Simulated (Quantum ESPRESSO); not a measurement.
**CaO (Fm-3m): phonons against volume**

Wanted: mode Grüneisen parameters of CaO and a free-energy fit over volumes.

Experimental results on record:
- heat capacity C_P per formula unit 42.2 J/mol/K and bulk modulus 113 GPa near room temperature (given in “High-Throughput Prediction of Finite-Temperature Properties using the Quasi-Harmonic Approximation”, 2016, arXiv:1603.06924)

Program: Quantum ESPRESSO 7.5. Level of theory: DFT PBE+D3(BJ), scalar-relativistic, plane waves, GBRV ultrasoft pseudopotentials. Results are calculated unless marked as measured.

## Step 1: Set-up

Symmetry: Fm-3m, No. 225, cubic system. The conventional cell has a = 4.813 Å, b = 4.813 Å, c = 4.813 Å, α = 90.00°, β = 90.00°, γ = 90.00°. Nearest to Ca lie 6 O at 2.41 Å. Nearest to O lie 6 Ca at 2.41 Å. Farther neighbours and most contacts between anions are not listed.

## Step 2: Probe on a coarse mesh

Before spending time, one coarse run tells the gap and the pressure of the starting cell.

The input, probe.in:

```
&control
   calculation = 'scf'
   prefix = 'x'
   outdir = './tmp'
   pseudo_dir = './pseudo'
   tprnfor = .true.
   tstress = .true.
   verbosity = 'high'
/
&system
   ibrav = 0
   nat = 2
   ntyp = 2
   ecutwfc = 45.0
   ecutrho = 270.0
   occupations = 'smearing'
   smearing = 'gaussian'
   degauss = 0.01
   vdw_corr = 'grimme-d3'
   dftd3_version = 4
   dftd3_threebody = .false.
/
&electrons
   conv_thr = 1.0d-07
   mixing_beta = 0.7
   electron_maxstep = 100
/
ATOMIC_SPECIES
 Ca     40.0780  Ca.upf
 O      15.9990  O.upf
CELL_PARAMETERS angstrom
     0.000000000    2.406500000    2.406500000
     2.406500000    0.000000000    2.406500000
     2.406500000    2.406500000    0.000000000
ATOMIC_POSITIONS crystal
 Ca     0.000000000   0.000000000   0.000000000
 O      0.500000000   0.500000000   0.500000000
K_POINTS automatic
 6 6 6 0 0 0
```

Command:

```console
OMP_NUM_THREADS=1 mpirun -n 8 pw.x -nk 8 -in probe.in > probe.out
```

The log of the run:

```text
Program PWSCF v.7.5

     This program is part of the open-source Quantum ESPRESSO suite
     for quantum simulation of materials; please cite
         "P. Giannozzi et al., J. Phys.:Condens. Matter 21 395502 (2009);
         "P. Giannozzi et al., J. Phys.:Condens. Matter 29 465901 (2017);
         "P. Giannozzi et al., J. Chem. Phys. 152 154105 (2020);
     in publications or presentations arising from this work. More details at

     Message from routine setup:
     using ibrav=0 with symmetry is DISCOURAGED, use correct ibrav instead

     G-vector sticks info
     --------------------
     sticks:   dense  smooth     PW     G-vecs:    dense   smooth      PW
     Sum         769     511    163                14163     7727    1411

     Using Slab Decomposition

     bravais-lattice index     =            0
     lattice parameter (alat)  =       6.4313  a.u.
     unit-cell volume          =     188.0980 (a.u.)^3
     number of atoms/cell      =            2
     number of atomic types    =            2
     number of electrons       =        16.00
     number of Kohn-Sham states=           12
     kinetic-energy cutoff     =      45.0000  Ry
     charge density cutoff     =     270.0000  Ry
     scf convergence threshold =      1.0E-07
     mixing beta               =       0.7000
     number of iterations used =            8  plain     mixing
     Exchange-correlation= SLA  PW   PBE  PBE
                           (   1   4   3   4   0   0   0)

     celldm(1)=   6.431314  celldm(2)=   0.000000  celldm(3)=   0.000000
     celldm(4)=   0.000000  celldm(5)=   0.000000  celldm(6)=   0.000000

     crystal axes: (cart. coord. in units of alat)
               a(1) = (   0.000000   0.707107   0.707107 )
               a(2) = (   0.707107   0.000000   0.707107 )
               a(3) = (   0.707107   0.707107   0.000000 )

     reciprocal axes: (cart. coord. in units 2 pi/alat)
               b(1) = ( -0.707107  0.707107  0.707107 )
               b(2) = (  0.707107 -0.707107  0.707107 )
               b(3) = (  0.707107  0.707107 -0.707107 )

     PseudoPot. # 1 for Ca read from file:
     ./pseudo/Ca.upf
     Pseudo is Ultrasoft + core correction, Zval = 10.0
     Using radial grid of  845 points,  6 beta functions with:
                l(1) =   0
                l(2) =   0
                l(3) =   1
                l(4) =   1
                l(5) =   2
                l(6) =   2
     Q(r) pseudized with  8 coefficients,  rinner =    1.500   1.500   1.500
                                                       1.500   1.500

     PseudoPot. # 2 for O  read from file:
     ./pseudo/O.upf
     Pseudo is Ultrasoft + core correction, Zval =  6.0
     Using radial grid of  737 points,  5 beta functions with:
                l(1) =   0
                l(2) =   0
                l(3) =   1
                l(4) =   1
                l(5) =   2
     Q(r) pseudized with  8 coefficients,  rinner =    0.900   0.900   0.900
                                                       0.900   0.900

     atomic species   valence    mass     pseudopotential
     Ca               10.00    40.07800     Ca( 1.00)
     O                 6.00    15.99900     O ( 1.00)

     48 Sym. Ops., with inversion, found

                                    s                        frac. trans.

      isym =  1     identity

 cryst.   s( 1) = (     1          0          0      )
                  (     0          1          0      )
                  (     0          0          1      )

 cart.    s( 1) = (  1.0000000 -0.0000000  0.0000000 )
                  ( -0.0000000  1.0000000  0.0000000 )
                  ( -0.0000000  0.0000000  1.0000000 )

      isym =  2     180 deg rotation - cart. axis [0,0,1]

 cryst.   s( 2) = (     0          1         -1      )
                  (     1          0         -1      )
                  (     0          0         -1      )

 cart.    s( 2) = ( -1.0000000  0.0000000  0.0000000 )
                  (  0.0000000 -1.0000000  0.0000000 )
                  (  0.0000000 -0.0000000  1.0000000 )

      isym =  3     180 deg rotation - cart. axis [0,1,0]

 cryst.   s( 3) = (     0         -1          1      )
                  (     0         -1          0      )
                  (     1         -1          0      )

 cart.    s( 3) = ( -1.0000000 -0.0000000 -0.0000000 )
                  (  0.0000000  1.0000000 -0.0000000 )
                  (  0.0000000  0.0000000 -1.0000000 )

      isym =  4     180 deg rotation - cart. axis [1,0,0]

 cryst.   s( 4) = (    -1          0          0      )
                  (    -1          0          1      )
                  (    -1          1          0      )

 cart.    s( 4) = (  1.0000000  0.0000000 -0.0000000 )
                  ( -0.0000000 -1.0000000 -0.0000000 )
                  ( -0.0000000 -0.0000000 -1.0000000 )

      isym =  5     180 deg rotation - cart. axis [1,1,0]

 cryst.   s( 5) = (    -1          0          1      )
[...]
cart.    s( 5) = ( -0.0000000  1.0000000 -0.0000000 )
[...]
isym =  6     180 deg rotation - cart. axis [1,-1,0]

 cryst.   s( 6) = (     0         -1          0      )
[...]
cart.    s( 6) = (  0.0000000 -1.0000000 -0.0000000 )
[...]
isym =  7      90 deg rotation - cart. axis [0,0,-1]

 cryst.   s( 7) = (     0          1          0      )
[...]
cart.    s( 7) = (  0.0000000  1.0000000  0.0000000 )
[...]
isym =  8      90 deg rotation - cart. axis [0,0,1]

 cryst.   s( 8) = (     1          0         -1      )
[...]
cart.    s( 8) = ( -0.0000000 -1.0000000  0.0000000 )
[...]
isym =  9     180 deg rotation - cart. axis [1,0,1]

 cryst.   s( 9) = (    -1          1          0      )
[...]
cart.    s( 9) = (  0.0000000  0.0000000  1.0000000 )
[...]
isym = 10     180 deg rotation - cart. axis [-1,0,1]

 cryst.   s(10) = (     0          0         -1      )
[...]
cart.    s(10) = ( -0.0000000  0.0000000 -1.0000000 )
[...]
isym = 11      90 deg rotation - cart. axis [0,1,0]

 cryst.   s(11) = (     0          0          1      )
[...]
cart.    s(11) = ( -0.0000000 -0.0000000  1.0000000 )
[...]
isym = 12      90 deg rotation - cart. axis [0,-1,0]

 cryst.   s(12) = (     1         -1          0      )
[...]
cart.    s(12) = (  0.0000000 -0.0000000 -1.0000000 )
[...]
13.1253  13.5756  14.9154  14.9154

     occupation numbers
     1.0000   1.0000   1.0000   1.0000   1.0000   1.0000   1.0000   1.0000
     0.0000   0.0000   0.0000   0.0000

          k = 0.3536 0.1179-0.1179 (   953 PWs)   bands (ev):

   -29.8500 -11.3557 -10.7872 -10.7834  -7.0422   5.9309   7.0249   7.1932
    13.0442  14.9087  15.7483  15.8555

     occupation numbers
     1.0000   1.0000   1.0000   1.0000   1.0000   1.0000   1.0000   1.0000
     0.0000   0.0000   0.0000   0.0000

          k =-0.2357-0.4714 0.4714 (   958 PWs)   bands (ev):

   -29.8165 -11.6180 -10.8481 -10.7859  -6.7776   5.5462   6.5803   6.7456
    14.0193  15.3169  16.3230  16.7634

     occupation numbers
     1.0000   1.0000   1.0000   1.0000   1.0000   1.0000   1.0000   1.0000
     0.0000   0.0000   0.0000   0.0000

          k =-0.1179-0.3536 0.3536 (   961 PWs)   bands (ev):

   -29.8247 -11.5754 -10.8801 -10.7436  -6.7777   5.5512   6.6231   6.7948
    14.3623  15.1226  15.6965  16.3576

     occupation numbers
     1.0000   1.0000   1.0000   1.0000   1.0000   1.0000   1.0000   1.0000
     0.0000   0.0000   0.0000   0.0000

          k = 0.0000-0.2357 0.2357 (   949 PWs)   bands (ev):

[...]
occupation numbers
[...]
k = 0.4714 0.0000-0.0000 (   962 PWs)   bands (ev):

[...]
occupation numbers
[...]
k =-0.1179-0.5893 0.5893 (   966 PWs)   bands (ev):

[...]
occupation numbers
[...]
k =-0.0000-0.4714 0.4714 (   961 PWs)   bands (ev):

[...]
occupation numbers
[...]
k =-0.7071 0.0000 0.0000 (   982 PWs)   bands (ev):

   -29.7939 -11.2803 -10.9136 -10.9136  -7.4964   6.4325   7.3606   7.3606
    11.3984  15.7719  16.6186  17.2488

     occupation numbers
     1.0000   1.0000   1.0000   1.0000   1.0000   1.0000   1.0000   1.0000
     0.0000   0.0000   0.0000   0.0000

          k =-0.2357-0.4714 0.7071 (   958 PWs)   bands (ev):

   -29.8172 -11.4100 -10.9420 -10.8206  -7.0009   5.9131   6.7761   6.9945
    13.1467  15.2787  16.1857  16.4101

     occupation numbers
     1.0000   1.0000   1.0000   1.0000   1.0000   1.0000   1.0000   1.0000
     0.0000   0.0000   0.0000   0.0000

          k =-0.1179-0.3536 0.5893 (   952 PWs)   bands (ev):

   -29.8007 -11.4074 -11.0123 -10.8790  -6.9791   6.0279   6.6497   6.7380
    14.2693  14.2747  16.3949  16.8141

     occupation numbers
     1.0000   1.0000   1.0000   1.0000   1.0000   1.0000   1.0000   1.0000
     0.0000   0.0000   0.0000   0.0000

          k =-0.7071 0.2357 0.0000 (   956 PWs)   bands (ev):

   -29.7932 -11.1901 -11.0593 -11.0068  -7.2130   6.5250   6.6738   6.9297
    12.7706  15.3954  16.0631  17.4150

     occupation numbers
     1.0000   1.0000   1.0000   1.0000   1.0000   1.0000   1.0000   1.0000
     0.0000   0.0000   0.0000   0.0000

     the Fermi energy is     9.3892 ev

!    total energy              =    -107.55354683 Ry
     estimated scf accuracy    <       0.00000001 Ry
     smearing contrib. (-TS)   =      -0.00000000 Ry
     internal energy E=F+TS    =    -107.55354683 Ry

     The total energy is F=E-TS. E is the sum of the following terms:
     one-electron contribution =     -26.14991351 Ry
     hartree contribution      =      20.96939430 Ry
     xc contribution           =     -19.39879394 Ry
     ewald contribution        =     -82.93439277 Ry
     DFT-D3 Dispersion         =      -0.03984091 Ry

     convergence has been achieved in   8 iterations

     Forces acting on atoms (cartesian axes, Ry/au):

     atom    1 type  1   force =    -0.00000000   -0.00000000    0.00000000
     atom    2 type  2   force =     0.00000000    0.00000000   -0.00000000
     The non-local contrib.  to forces
     atom    1 type  1   force =    -0.00000000   -0.00000000    0.00000000
     atom    2 type  2   force =     0.00000000    0.00000000   -0.00000000
     The ionic contribution  to forces
     atom    1 type  1   force =     0.00000000    0.00000000    0.00000000
     atom    2 type  2   force =     0.00000000   -0.00000000    0.00000000
     The local contribution  to forces
     atom    1 type  1   force =     0.00000000    0.00000000   -0.00000000
     atom    2 type  2   force =    -0.00000000   -0.00000000   -0.00000000
     The core correction contribution to forces
     atom    1 type  1   force =     0.00000000    0.00000000    0.00000000
     atom    2 type  2   force =    -0.00000000   -0.00000000   -0.00000000
     The Hubbard contrib.    to forces
     atom    1 type  1   force =     0.00000000    0.00000000    0.00000000
     atom    2 type  2   force =     0.00000000    0.00000000    0.00000000
     The SCF correction term to forces
     atom    1 type  1   force =    -0.00000000   -0.00000000   -0.00000000
     atom    2 type  2   force =     0.00000000   -0.00000000   -0.00000000

     DFT-D3 dispersion contribution to forces:
     atom    1 type  1   force =     0.00000000    0.00000000    0.00000000
     atom    2 type  2   force =    -0.00000000   -0.00000000   -0.00000000

     Total force =     0.000000     Total SCF correction =     0.000000

     DFT-D3 dispersion Force =     0.000000

     Computing stress (Cartesian axis) and pressure

          total   stress  (Ry/bohr**3)                   (kbar)     P=      -19.93
  -0.00013551   0.00000000   0.00000000          -19.93        0.00        0.00
   0.00000000  -0.00013551   0.00000000            0.00      -19.93        0.00
   0.00000000   0.00000000  -0.00013551            0.00        0.00      -19.93

     kinetic stress (kbar)  18648.01      0.00      0.00
                                0.00  18648.01     -0.00
                               -0.00     -0.00  18648.01

     local   stress (kbar)  -2337.61     -0.00      0.00
                               -0.00  -2337.61     -0.00
                                0.00     -0.00  -2337.61

     nonloc. stress (kbar)   4554.38      0.00      0.00
                                0.00   4554.38      0.00
                                0.00      0.00   4554.38

     hartree stress (kbar)   5466.48      0.00      0.00
                                0.00   5466.48      0.00
                                0.00      0.00   5466.48

     exc-cor stress (kbar)  -3157.58     -0.00      0.00
                               -0.00  -3157.58     -0.00
                                0.00     -0.00  -3157.58

     corecor stress (kbar)  -1541.52      0.00     -0.00
                                0.00  -1541.52     -0.00
                               -0.00     -0.00  -1541.52

     ewald   stress (kbar) -21620.06      0.00      0.00
                                0.00 -21620.06      0.00
                                0.00      0.00 -21620.06

     hubbard stress (kbar)      0.00      0.00      0.00
                                0.00      0.00      0.00
                                0.00      0.00      0.00

     DFT-D   stress (kbar)    -32.03      0.00     -0.00
[...]
XDM     stress (kbar)      0.00      0.00      0.00
[...]
dft-nl  stress (kbar)      0.00      0.00      0.00
                                0.00      0.00      0.00
                                0.00      0.00      0.00

     TS-vdW  stress (kbar)      0.00      0.00      0.00
                                0.00      0.00      0.00
                                0.00      0.00      0.00

     MDB     stress (kbar)      0.00      0.00      0.00
                                0.00      0.00      0.00
                                0.00      0.00      0.00

     3D-RISM stress (kbar)      0.00      0.00      0.00
                                0.00      0.00      0.00
                                0.00      0.00      0.00

     Writing all to output data dir ./tmp/x.save/ :
     XML data file, charge density, pseudopotentials, collected wavefunctions

   JOB DONE.
```

Run time: 1.8 s. Hardware: 8 MPI ranks of Arm Neoverse V1, shared host.

A gap read on the k-mesh alone can miss the band edges.

This step gave:

- volume per atom: 13.94 Å³
- pressure: -1.993 GPa
- gap on the k-mesh: 3.663 eV

The start is under -2.0 GPa at this level and looks like an insulator or semiconductor on this mesh.

(Part 1 of 9 ends here.)

[Logs are printed without paths, hosts, clocks, repeated set-up lines and the standing remarks that a program may print on its own settings, such as how far it seeks lower states.]

[Hosts, paths, dates, database ids (printed as entryN), source tags and the programs' standing remarks are cut or masked in the printed files.]

[A step with changed settings may run another functional than the one named; its input shows which.]

[Of the runs on displaced cells, only some may be shown.]
